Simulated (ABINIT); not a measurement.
# BN (R3m): G0W0 in ABINIT against the k mesh, part 2 of 2

How does the gap of BN (R3m) converge in the k mesh?

ABINIT 10.8.3; LDA and many-body steps on it, plane waves. Known limits of the many-body steps: not at the basis limit.

So far. Step 4 (Empty states on the mesh, 8×8×8 mesh, 16 bands): On this mesh the gap is 4.138 eV. Step 5 (Screening, 4×4×4 mesh, 12 bands, screening to 106.1 eV): Local fields lower ε∞ by 7 %. On a Γ-centred mesh this coarse the value itself is usually too large, while a short band sum pulls it down.

## Step 7: Screening, 6×6×6 mesh, 12 bands, screening to 106.1 eV

This step: RPA screening on LDA, plane waves, norm-conserving pseudopotentials.

The input, run.abi:

```
acell 3*1.0 Angstrom
rprim 
  1.251121783212 0.722335498301 3.372934403305
  -1.251121783212 0.722335498301 3.372934403305
  -0.000000000000 -1.444670996678 3.372934403289
ntypat 2
znucl 5 7
natom 2
typat 1 2
xred 
  0.999671200000 0.999671200000 0.999671200000
  0.332761800000 0.332761800000 0.332761800000
pp_dirpath "pseudos"
pseudos "B.upf, N.upf"
ecut 36
ngkpt 6 6 6
nshiftk 1
shiftk 0 0 0
kptopt 1
chksymbreak 0
istwfk *1
occopt 1
irdwfk 1
optdriver 3
nband 12
ecuteps 3.9
inclvkb 2
awtr 1
symchi 1
indata_prefix "in"
outdata_prefix "out"
tmpdata_prefix "tmp"
```

On the command line:

```sh
$ OMP_NUM_THREADS=1 mpirun -n 4 abinit run.abi > log
```

Numbers of over 12 decimals in the logs are rounded to 6 here.

The log of the run:

```text
.Version 10.8.3 of ABINIT. v10.8.2 released Aug 2026.

 Symmetries : space group R3 m (#160); Bravais hR (rhombohedral)
[... echo of the input left out ...]
== DATASET  1 ==================================================================
-   mpi_nproc: 4, omp_nthreads: 1 (-1 if OMP is not activated)

--- !DatasetInfo
iteration_state: {dtset: 1, }
dimensions: {natom: 2, nkpt: 32, mband: 12, nsppol: 1, nspinor: 1, nspden: 1, mpw: 1289, }
cutoff_energies: {ecut:  36.0, pawecutdg:  -1.0, }
electrons: {nelect:   8.00000000E+00, charge:   0.00000000E+00, occopt:   1.00000000E+00, tsmear:   1.00000000E-02, }

 SCREENING: Calculation of the susceptibility and dielectric matrices

 Based on a program developped by R.W. Godby, V. Olevano, G. Onida, and L. Reining.
 Incorporated in ABINIT by V. Olevano, G.-M. Rignanese, and M. Torrent.
.Using double precision arithmetic ; gwpc =  8

[... cell and pseudopotentials left out ...]
--------------------------------------------------------------------------------

 ==== K-mesh for the wavefunctions ====
 Number of points in the irreducible wedge :    32
[... list of points left out ...]
 Together with  6 symmetry operations and time-reversal symmetry
 yields   216 points in the full Brillouin Zone.

 ==== Q-mesh for the screening function ====
 Number of points in the irreducible wedge :    32
[... list of points left out ...]
 Together with  6 symmetry operations and time-reversal symmetry
 yields   216 points in the full Brillouin Zone.

 setmesh: FFT mesh size selected  =    25x   25x   25
          total number of points  =        15625

 vcoul_init : cutoff-mode = AUXILIARY_FUNCTION
 q-points for optical limit:   1
     1)      0.000010    0.000020    0.000030

- screening: taking advantage of time-reversal symmetry
- Maximum band index for partially occupied states nbvw = 4
- Remaining bands to be divided among processors   nbcw = 8
- Number of bands treated by each node ~2

 Number of electrons calculated from density =    8.0000; Expected =    8.0000
 average of density, n =  0.064818
 r_s =    1.5443
 omega_plasma =   24.5586 [eV]

 calculating chi0 at frequencies [eV] :
  1    0.000000E+00    0.000000E+00
  2    0.000000E+00    2.455859E+01

--------------------------------------------------------------------------------
  q-point number  1        q = ( 0.000000, 0.000000, 0.000000) [r.l.u.]
--------------------------------------------------------------------------------
[... chi0 elements left out ...]
 For q-point:  0.000010 0.000020 0.000030
  dielectric constant =   3.8717
  dielectric constant without local fields =   4.1622

  Average fulfillment of the sum rule on Im[epsilon] for q-point    1 :     23.58  [%]
[... wings left out ...]
  q-point number  2        q = ( 0.166667, 0.000000, 0.000000) [r.l.u.]
--------------------------------------------------------------------------------
[... chi0 elements left out ...]
  Average fulfillment of the sum rule on Im[epsilon] for q-point    2 :     67.40  [%]

 [... 30 further q-points ...]
```

It took 6.4 s on 4 MPI ranks of Arm Neoverse V2, shared host; peak memory 0.49 GiB; 26 s of CPU time.

Numbers from this step:

- ε∞ with local fields, on this mesh, along the program's q direction: 3.872
- the same without local fields: 4.162
- plasma frequency: 24.56 eV
- plane waves in the screening matrix: 41

## Step 8: 6×6×6

The self-energy is evaluated for the states that the input lists, and the levels follow from it, in one-shot runs by the linearised quasiparticle equation.

This step: G0W0 on LDA, plane waves, norm-conserving pseudopotentials.

run.abi, as its differences from that of step 7:

```diff
@@ -23,8 +23,19 @@
 irdwfk 1
-optdriver 3
+optdriver 4
 nband 12
+gwcalctyp 0
+ecutsigx 36
+symsigma 1
+nkptgw 3
+kptgw 
+  -0.3333333333 0.3333333333 0.0000000000
+  0.5000000000 0.5000000000 0.0000000000
+  0.0000000000 0.0000000000 0.0000000000
+bdgw 
+  3 6
+  3 6
+  3 7
 ecuteps 3.9
-inclvkb 2
-awtr 1
-symchi 1
+irdscr 1
+ppmodel 1
 indata_prefix "in"
```

The log of the run:

```text
.Version 10.8.3 of ABINIT. v10.8.2 released Aug 2026.

 Symmetries : space group R3 m (#160); Bravais hR (rhombohedral)
[... echo of the input left out ...]
== DATASET  1 ==================================================================
-   mpi_nproc: 4, omp_nthreads: 1 (-1 if OMP is not activated)

--- !DatasetInfo
iteration_state: {dtset: 1, }
dimensions: {natom: 2, nkpt: 32, mband: 12, nsppol: 1, nspinor: 1, nspden: 1, mpw: 1289, }
cutoff_energies: {ecut:  36.0, pawecutdg:  -1.0, }
electrons: {nelect:   8.00000000E+00, charge:   0.00000000E+00, occopt:   1.00000000E+00, tsmear:   1.00000000E-02, }

 SIGMA: Calculation of the GW corrections

 Based on a program developped by R.W. Godby, V. Olevano, G. Onida, and L. Reining.
 Incorporated in ABINIT by V. Olevano, G.-M. Rignanese, and M. Torrent.
.Using double precision arithmetic ; gwpc =  8

[... cell and pseudopotentials left out ...]
--------------------------------------------------------------------------------

 ==== K-mesh for the wavefunctions ====
 Number of points in the irreducible wedge :    32
[... list of points left out ...]
 Together with  6 symmetry operations and time-reversal symmetry
 yields   216 points in the full Brillouin Zone.

 ==== Q-mesh for screening function ====
 Number of points in the irreducible wedge :    32
[... list of points left out ...]
 Together with  6 symmetry operations and time-reversal symmetry
 yields   216 points in the full Brillouin Zone.

 vcoul_init : cutoff-mode = AUXILIARY_FUNCTION
 q-points for optical limit:   1
     1)      0.000010    0.000020    0.000030
 setmesh: FFT mesh size selected  =    40x   40x   40
          total number of points  =        64000

 Number of electrons calculated from density =    8.0000; Expected =    8.0000
[...]
number of plane-waves for wavefunctions          1259
 number of bands                                    12
 number of q-points in IBZ                          32
 number of frequencies                               2
 number of real frequencies                          1
 number of imag frequencies                          1

 matrix elements of self-energy operator (all in [eV])

 Perturbative Calculation

--- !SelfEnergy_ee
iteration_state: {dtset: 1, }
kpoint     : [  -0.333,    0.333,    0.000, ]
spin       : 1
KS_gap     :    4.588
QP_gap     :    6.433
Delta_QP_KS:    1.845
data: !SigmaeeData |
     Band     E0 <VxcDFT>   SigX SigC(E0)      Z dSigC/dE  Sig(E)    E-E0       E
        3  -4.648 -15.963 -22.788   5.268   0.775  -0.290 -17.170  -1.207  -5.855
        4   2.395 -16.410 -19.886   3.332   0.807  -0.239 -16.526  -0.116   2.279
        5   6.983 -11.164  -5.695  -3.391   0.832  -0.202  -9.435   1.729   8.712
[...]
--- !SelfEnergy_ee
iteration_state: {dtset: 1, }
kpoint     : [   0.500,    0.500,    0.000, ]
spin       : 1
KS_gap     :    5.326
QP_gap     :    7.290
Delta_QP_KS:    1.964
data: !SigmaeeData |
     Band     E0 <VxcDFT>   SigX SigC(E0)      Z dSigC/dE  Sig(E)    E-E0       E
[...]
--- !SelfEnergy_ee
iteration_state: {dtset: 1, }
kpoint     : [   0.000,    0.000,    0.000, ]
spin       : 1
KS_gap     :    6.183
QP_gap     :    7.683
Delta_QP_KS:    1.500
data: !SigmaeeData |
     Band     E0 <VxcDFT>   SigX SigC(E0)      Z dSigC/dE  Sig(E)    E-E0       E
[...]
6  14.067 -14.384  -7.395  -3.529   0.838  -0.193 -11.484   2.900  16.967
        7  14.067 -14.384  -7.395  -3.529   0.838  -0.193 -11.484   2.900  16.967

== END DATASET(S) ==============================================================
================================================================================

 -outvars: echo values of variables after computation  --------
           etotal      0.0000000000E+00
            nband          12
             nkpt          32
          spgroup         160
 [... the other variables as echoed above ...]

 Calculation completed.
```

Run time: 3.2 s. Hardware: 4 MPI ranks; peak memory 0.42 GiB.

This step gave:

| Item | Value |
| --- | --- |
| G0W0 gap on the points computed | 5.865 eV |
| starting gap on the mesh | 4.132 eV |
| k of the valence top | -0.3333, 0.3333, 0 |
| k of the conduction bottom | 0.5, 0.5, 0 |
| Z at the valence top | 0.807 |
| Z at the conduction bottom | 0.839 |
| least direct G0W0 gap on the computed points | 6.433 eV |

The gap on the mesh goes from 4.13 eV to 5.87 eV, a correction of +1.73 eV.

## Step 9: Screening, 8×8×8 mesh, 12 bands, screening to 106.1 eV

This step: RPA screening on LDA, plane waves, norm-conserving pseudopotentials.

run.abi, as its differences from that of step 8:

```diff
@@ -15,3 +15,3 @@
 ecut 36
-ngkpt 6 6 6
+ngkpt 8 8 8
 nshiftk 1
@@ -23,19 +23,8 @@
 irdwfk 1
-optdriver 4
+optdriver 3
 nband 12
-gwcalctyp 0
-ecutsigx 36
-symsigma 1
-nkptgw 3
-kptgw 
-  -0.3333333333 0.3333333333 0.0000000000
-  0.5000000000 0.5000000000 0.0000000000
-  0.0000000000 0.0000000000 0.0000000000
-bdgw 
-  3 6
-  3 6
-  3 7
 ecuteps 3.9
-irdscr 1
-ppmodel 1
+inclvkb 2
+awtr 1
+symchi 1
 indata_prefix "in"
```

The log of the run:

```text
.Version 10.8.3 of ABINIT. v10.8.2 released Aug 2026.

 Symmetries : space group R3 m (#160); Bravais hR (rhombohedral)
[... echo of the input left out ...]
== DATASET  1 ==================================================================
-   mpi_nproc: 4, omp_nthreads: 1 (-1 if OMP is not activated)

--- !DatasetInfo
iteration_state: {dtset: 1, }
dimensions: {natom: 2, nkpt: 65, mband: 12, nsppol: 1, nspinor: 1, nspden: 1, mpw: 1288, }
cutoff_energies: {ecut:  36.0, pawecutdg:  -1.0, }
[...]
--------------------------------------------------------------------------------
[... chi0 elements left out ...]
 For q-point:  0.000010 0.000020 0.000030
  dielectric constant =   3.8845
  dielectric constant without local fields =   4.1749

  Average fulfillment of the sum rule on Im[epsilon] for q-point    1 :     23.49  [%]
[... wings left out ...]
  q-point number  2        q = ( 0.125000, 0.000000, 0.000000) [r.l.u.]
--------------------------------------------------------------------------------
[... chi0 elements left out ...]
  Average fulfillment of the sum rule on Im[epsilon] for q-point    2 :     70.88  [%]

 [... 63 further q-points ...]
```

The job ended after 27 s (4 MPI ranks; peak memory 0.77 GiB; 1.8 min of CPU time).

Numbers from this step:

| Item | Value |
| --- | --- |
| ε∞ with local fields, on this mesh, along the program's q direction | 3.885 |
| the same without local fields | 4.175 |
| plasma frequency | 24.56 eV |
| plane waves in the screening matrix | 41 |

## Step 10: 8×8×8

This step: G0W0 on LDA, plane waves, norm-conserving pseudopotentials.

run.abi, as its differences from that of step 9:

```diff
@@ -23,8 +23,21 @@
 irdwfk 1
-optdriver 3
+optdriver 4
 nband 12
+gwcalctyp 0
+ecutsigx 36
+symsigma 1
+nkptgw 4
+kptgw 
+  -0.1250000000 0.5000000000 0.1250000000
+  0.5000000000 0.5000000000 0.0000000000
+  -0.3750000000 0.3750000000 0.0000000000
+  0.0000000000 0.0000000000 0.0000000000
+bdgw 
+  3 6
+  3 6
+  3 6
+  3 7
 ecuteps 3.9
-inclvkb 2
-awtr 1
-symchi 1
+irdscr 1
+ppmodel 1
 indata_prefix "in"
```

The log of the run:

```text
.Version 10.8.3 of ABINIT. v10.8.2 released Aug 2026.

 Symmetries : space group R3 m (#160); Bravais hR (rhombohedral)
[... echo of the input left out ...]
== DATASET  1 ==================================================================
-   mpi_nproc: 4, omp_nthreads: 1 (-1 if OMP is not activated)

--- !DatasetInfo
iteration_state: {dtset: 1, }
dimensions: {natom: 2, nkpt: 65, mband: 12, nsppol: 1, nspinor: 1, nspden: 1, mpw: 1288, }
cutoff_energies: {ecut:  36.0, pawecutdg:  -1.0, }
[...]
Band     E0 <VxcDFT>   SigX SigC(E0)      Z dSigC/dE  Sig(E)    E-E0       E
[...]
6  14.067 -14.384  -7.413  -3.540   0.838  -0.193 -11.509   2.875  16.941
        7  14.067 -14.384  -7.413  -3.540   0.838  -0.193 -11.509   2.875  16.941

== END DATASET(S) ==============================================================
================================================================================

 -outvars: echo values of variables after computation  --------
           etotal      0.0000000000E+00
            nband          12
             nkpt          65
          spgroup         160
 [... the other variables as echoed above ...]

 Calculation completed.
```

Wall time 6.5 s (4 MPI ranks); peak memory 1.1 GiB; 26 s of CPU time.

This step gave:

- G0W0 gap on the mesh: 5.833 eV
- starting gap on the mesh: 4.138 eV
- k of the valence top: -0.125, 0.5, 0.125
- k of the conduction bottom: 0.5, 0.5, 0
- least direct G0W0 gap on the computed points: 6.691 eV

Against the run before, the gap moves by −0.032 eV.

## Step 11: The runs together

Times are wall times on 4 MPI ranks of Arm Neoverse V2, shared host, good to a factor of about two. A run's time includes the screening step that it read.

| run | mesh | bands | screening cutoff (eV) | DFT gap (eV) | gap on the mesh (eV) | direct (eV) | ε∞ used | time |
| --- | --- | --- | --- | --- | --- | --- | --- | --- |
| 4×4×4 | 4×4×4 | 12 | 106.1 | 4.679 | 6.519 | 7.345 | 3.86 | 4.2 s |
| 6×6×6 | 6×6×6 | 12 | 106.1 | 4.132 | 5.865 | 6.433 | 3.87 | 9.6 s |
| 8×8×8 | 8×8×8 | 12 | 106.1 | 4.138 | 5.833 | 6.691 | 3.88 | 33 s |

## Step 12: Outcome

```yaml
4x4x4: 6.519 eV
6x6x6: 5.865 eV
8x8x8: 5.833 eV
known_limits: not at the basis limit; coarse k mesh
```

In words: The setting moved: k mesh. From 4×4×4 to 8×8×8 the gap moves by −0.69 eV, for 8.0 times the time. The last step still moves it by −0.032 eV. Bands and screening cutoff are coupled, so a series along one setting does not show full convergence. Bands and cutoff are finite, so the gap is not at the basis limit. The miss can reach some tenths of an eV and take either sign; the mesh is an error of its own. The 4×4×4 mesh is coarse for this cell, which bears on the long-range parts of exchange and screening.

[Paths, hosts, dates, memory and timing lines, banners, echoed tables and standing remarks are left out of the program output.]

[Logs are printed without paths, hosts, clocks, repeated set-up lines and the standing remarks that a program may print on its own settings, such as how far it seeks lower states.]

[Runs of the session that timed out or met a known fault of the program may be left out.]

[Hosts, paths, dates, database ids (printed as entryN), source tags and the programs' standing remarks are cut or masked in the printed files.]

[G0W0 gaps are taken among the corrected bands and points alone; a level outside them can change the order at an edge.]

[Where the unnamed code stands beside ABINIT at settings called matched, ABINIT's density can come from a denser mesh and the files from another edition; pairs whose starting gaps differed by over 0.03 eV were left out, so agreement reads better than it is.]
